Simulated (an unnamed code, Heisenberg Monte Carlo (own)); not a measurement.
# LaFe2Ge2: checking a spin model with pencil and paper

The couplings of LaFe2Ge2 come from one DFT run. What ordering temperature do they give in mean field, and can the program's values be reproduced by hand?

Method: PBEsol; plane-wave spin-polarised DFT, collinear, PAW, exchange couplings from one run's states; PAW set soft_1, in the unnamed code.

In doubt: couplings from runs with rigid moments are approximate, which bears on exchange couplings and what follows from them.

## Step 1: The starting structure

The structure is tetragonal, space group I4/mmm (No. 139). Conventional cell: a = 4.081 Å, b = 4.081 Å, c = 10.958 Å, α = 90.00°, β = 90.00°, γ = 90.00°. La has 8 Ge at 3.18 Å and 8 Fe at 3.42 Å nearest. Nearest to Fe lie 4 Ge at 2.48 Å and 4 Fe at 2.89 Å and 4 La at 3.42 Å. Nearest to Ge lie 4 Fe at 2.48 Å and 1 Ge at 2.65 Å and 4 La at 3.18 Å. Farther neighbours are not listed.

## Step 2: What the run gave

Contents of input.yaml:

```yaml
crystal:
  lattice:
    - [-2.0405867247, 2.0405867247, 5.4789382642]
    - [2.0405867247, -2.0405867247, 5.4789382642]
    - [2.0405867247, 2.0405867247, -5.4789382642]
  atoms:
    - { symbol: La, position: [0.0, 0.0, 0.0] }
    - { symbol: Fe, position: [0.75, 0.25, 0.5], spin: 2.3 }
    - { symbol: Fe, position: [0.25, 0.75, 0.5], spin: 2.3 }
    - { symbol: Ge, position: [0.62101412, 0.62101412, 0.0] }
    - { symbol: Ge, position: [0.37898588, 0.37898588, 0.0] }
magnetization:
  spin_polarized: true
kpoints:
  mp_grid: { grid: [14, 14, 14] }
  band_path:
    path:
      - [0.0, 0.0, 0.0]
      - [0.0, 0.0, 0.5]
      - [0.25, 0.25, 0.25]
      - [0.0, 0.5, 0.0]
      - [0.0, 0.0, 0.0]
      - [0.5, 0.5, -0.5]
      - [0.2846782608, 0.7153217392, -0.2846782608]
    npoints: 11
hamiltonian:
  xc: pbesol
  pseudopotentials: { kind: paw, paw: { folder: soft_1 }, xc_functional: pbe }
scf:
  occupations: { method: fermi_dirac, width: 0.1 }
  lower_state_search: "off"
output:
  write_bands: true
  eigenstates:
    nscf_kmesh: { grid: [14, 14, 14] }
    top_band: c72
    exchange_couplings: { magnetic: [{ species: Fe }] }
checkpoint:
  read: ground.run
```

On the command line:

```sh
$ dft run input.yaml --threads 4 --pin off --max-ram 8192MiB --backend cpu --events-out ev --progress --plain --runs-dir out
```

Numbers of over 12 decimals in the logs are rounded to 6 here.

What it wrote:

```text
[...]
k-point 0 ↑: bands = [... 32 lower, 11.4739, 11.6373, 12.3167, 12.3167, 12.4190, 12.7956, 14.5871, 14.5871, ... 6 higher]
  k-point 1 ↑: bands = [... 32 lower, 11.4718, 11.6017, 11.9635, 12.3720, 12.6764, 12.7821, 14.1357, 14.7207, ... 6 higher]
  k-point 2 ↑: bands = [... 32 lower, 11.4362, 11.5057, 11.6549, 12.4962, 12.7638, 12.8237, 13.4268, 15.0381, ... 6 higher]
  k-point 243 ↓: bands = [... 32 lower, 12.8790, 14.1325, 14.1325, 14.3045, 14.6148, 14.8344, 15.1849, 15.4232, ... 6 higher]
[key lines of the parts left out:]
SCF converged after 3 iterations
Magnetization: 4.6114 μB (37.8057 up, 33.1943 down)
Free energy (F): -23568.369596 eV
Fermi energy:    13.324801 eV
```

Run time: 3.9 min. Hardware: 4 threads of Arm Neoverse V2, shared host; peak memory 2.7 GiB; 15 min of CPU time.

No rotation is typed; constrained moments failed or did not fit here, and the run fell back to rigid ones.

This run about the ferromagnetic state, at rigid moments, gave the couplings below. The convention is E = −Σ J_ij e_i·e_j over ordered pairs of unit vectors, so every pair counts twice and J > 0 favours parallel moments. The Fe atoms that carry the moments see the same couplings, so one of them stands for all; s is +1 for neighbours whose moment is parallel in this state and −1 for opposed ones.

| distance (Å) | neighbours z | s | J (meV) |
| --- | --- | --- | --- |
| 2.89 | 4 | +1 | 20 |
| 4.08 | 4 | +1 | -3.56 |
| 5.48 | 2 | +1 | -0.845 |
| 5.77 | 4 | +1 | -0.453 |
| 6.19 | 8 | +1 | -0.935 |
| 6.45 | 8 | +1 | -0.107 |
| 6.83 | 4 | +1 | 2.3 |
| 6.83 | 4 | +1 | 0.917 |
| 7.96 | 8 | +1 | 0.0546 |
| 8.16 | 4 | +1 | -0.559 |
| 8.47 | 16 | +1 | -0.0745 |
| 8.66 | 4 | +1 | -0.941 |

Shells beyond 8.66 Å are left out: from this cut on the running sum stays, over the next shells, within 2.5 % of the sum out to 11.8 Å, so closeness to the program's value is partly built in; the exercise shows the formula.

## Step 3: The molecular field

Replace the neighbours of one spin by their thermal mean, ⟨e_j⟩ = s_j m ẑ. Since each pair enters the energy twice, the spin feels E = −h e_z with h = 2 J₀ m and J₀ = Σ z s J. A classical unit vector in this field has m = L(h/k_BT), and the Langevin function starts as L(x) ≈ x/3. A solution with m ≠ 0 first appears where 2 J₀/(3 k_BT) = 1.

| distance (Å) | z × s × J | term (meV) | running J₀ (meV) | 2 J₀/3k_B (K) |
| --- | --- | --- | --- | --- |
| 2.89 | 4 × (+1) × (20) | 80 | 80 | 619 |
| 4.08 | 4 × (+1) × (-3.56) | -14.2 | 65.8 | 509 |
| 5.48 | 2 × (+1) × (-0.845) | -1.69 | 64.1 | 496 |
| 5.77 | 4 × (+1) × (-0.453) | -1.81 | 62.3 | 482 |
| 6.19 | 8 × (+1) × (-0.935) | -7.48 | 54.8 | 424 |
| 6.45 | 8 × (+1) × (-0.107) | -0.856 | 53.9 | 417 |
| 6.83 | 4 × (+1) × (2.3) | 9.2 | 63.1 | 488 |
| 6.83 | 4 × (+1) × (0.917) | 3.67 | 66.8 | 517 |
| 7.96 | 8 × (+1) × (0.0546) | 0.437 | 67.2 | 520 |
| 8.16 | 4 × (+1) × (-0.559) | -2.24 | 65.0 | 503 |
| 8.47 | 16 × (+1) × (-0.0745) | -1.19 | 63.8 | 494 |
| 8.66 | 4 × (+1) × (-0.941) | -3.76 | 60.0 | 464 |

With k_B = 0.08617 meV/K: T = 2 × 60.03 / (3 × 0.08617) = 464 K. The program, summing all shells, gives 476 K.

## Step 4: A check against total energies

The energy of a collinear order is −Σ z s J a spin, with the signs s of that order. Summed by program over every pair out to 11.8 Å, against the free energies of self-consistent runs at a smearing of 0.1 eV (meV a magnetic atom, above «ferro ++»; q in fractions of the reciprocal vectors of the smallest cell):

| typed order | from the couplings | self-consistent | largest moment (μB) |
| --- | --- | --- | --- |
| antiferro q=(1/2,1/2,1/2) +−+− | 7.70 | 6.51 | 2.26 |
| antiferro q=(0,1/2,0) +−+− | 68.1 | 10.6 | 2.05 |
| antiferro q=(1/2,1/2,1/2) +−−+ | 134 | 12.9 | 2.14 |
| antiferro +− | 175 | 61.3 | 2.01 |

## Step 5: Outcome

```json
{
 "J₀ from the table": "60.0 meV",
 "mean-field temperature by hand": "464 K",
 "mean-field temperature of the program": "476 K"
}
```

The table gives J₀ = 60.0 meV and a mean-field temperature of 464 K, 2.5 % from the program's value. Summed by distance, the neighbours at 2.89 Å support the order most, with 80 meV. The negative terms, 8 of 12, work against the order and lower J₀ by 33.3 meV together. The couplings miss the energies of the other orders by up to 938 %; leaving out the last 1 Å of pairs moves the sums by up to 0.984 meV. Fluctuations lower the estimate: 164 K by Tyablikov, 202 K by Monte Carlo (own code), smoothed heat-capacity peak and 217 K by its susceptibility peak, against 476 K in mean field.

Caveats: In sibling runs with other settings (strain; 6 of 6 at rigid moments) the mean-field temperature, where this order stays the lowest by its couplings, runs from 569 to 696 K; it is not, or not firmly, in 3 (isotropic strain -2 %, isotropic strain -4 % and isotropic strain -1 %). This exercise is set only for crystals whose listed pairs give the program's mean-field value within 4 %, so that agreement is no test of the method. Temperatures are for classical spins of fixed length. Couplings at rigid moments can miss size and sign. The cell is a computed entry of a database, at its computed volume; whether it is the phase that this substance takes at low temperature was not checked, so the results belong to this structure alone. The program's own search for lower states was off in the run that this rests on.

[Logs and program files are shortened in this print: banners, set-up blocks, solver, clock and traceback lines can be left out without a mark of their own.]

[Logs are printed without paths, hosts, clocks, repeated set-up lines and the standing remarks that a program may print on its own settings, such as how far it seeks lower states.]

[Hosts, paths, dates, database ids (printed as entryN), source tags and the programs' standing remarks are cut or masked in the printed files.]

[Where a cell is said to come from a database of computed structures, the database is the Materials Project.]
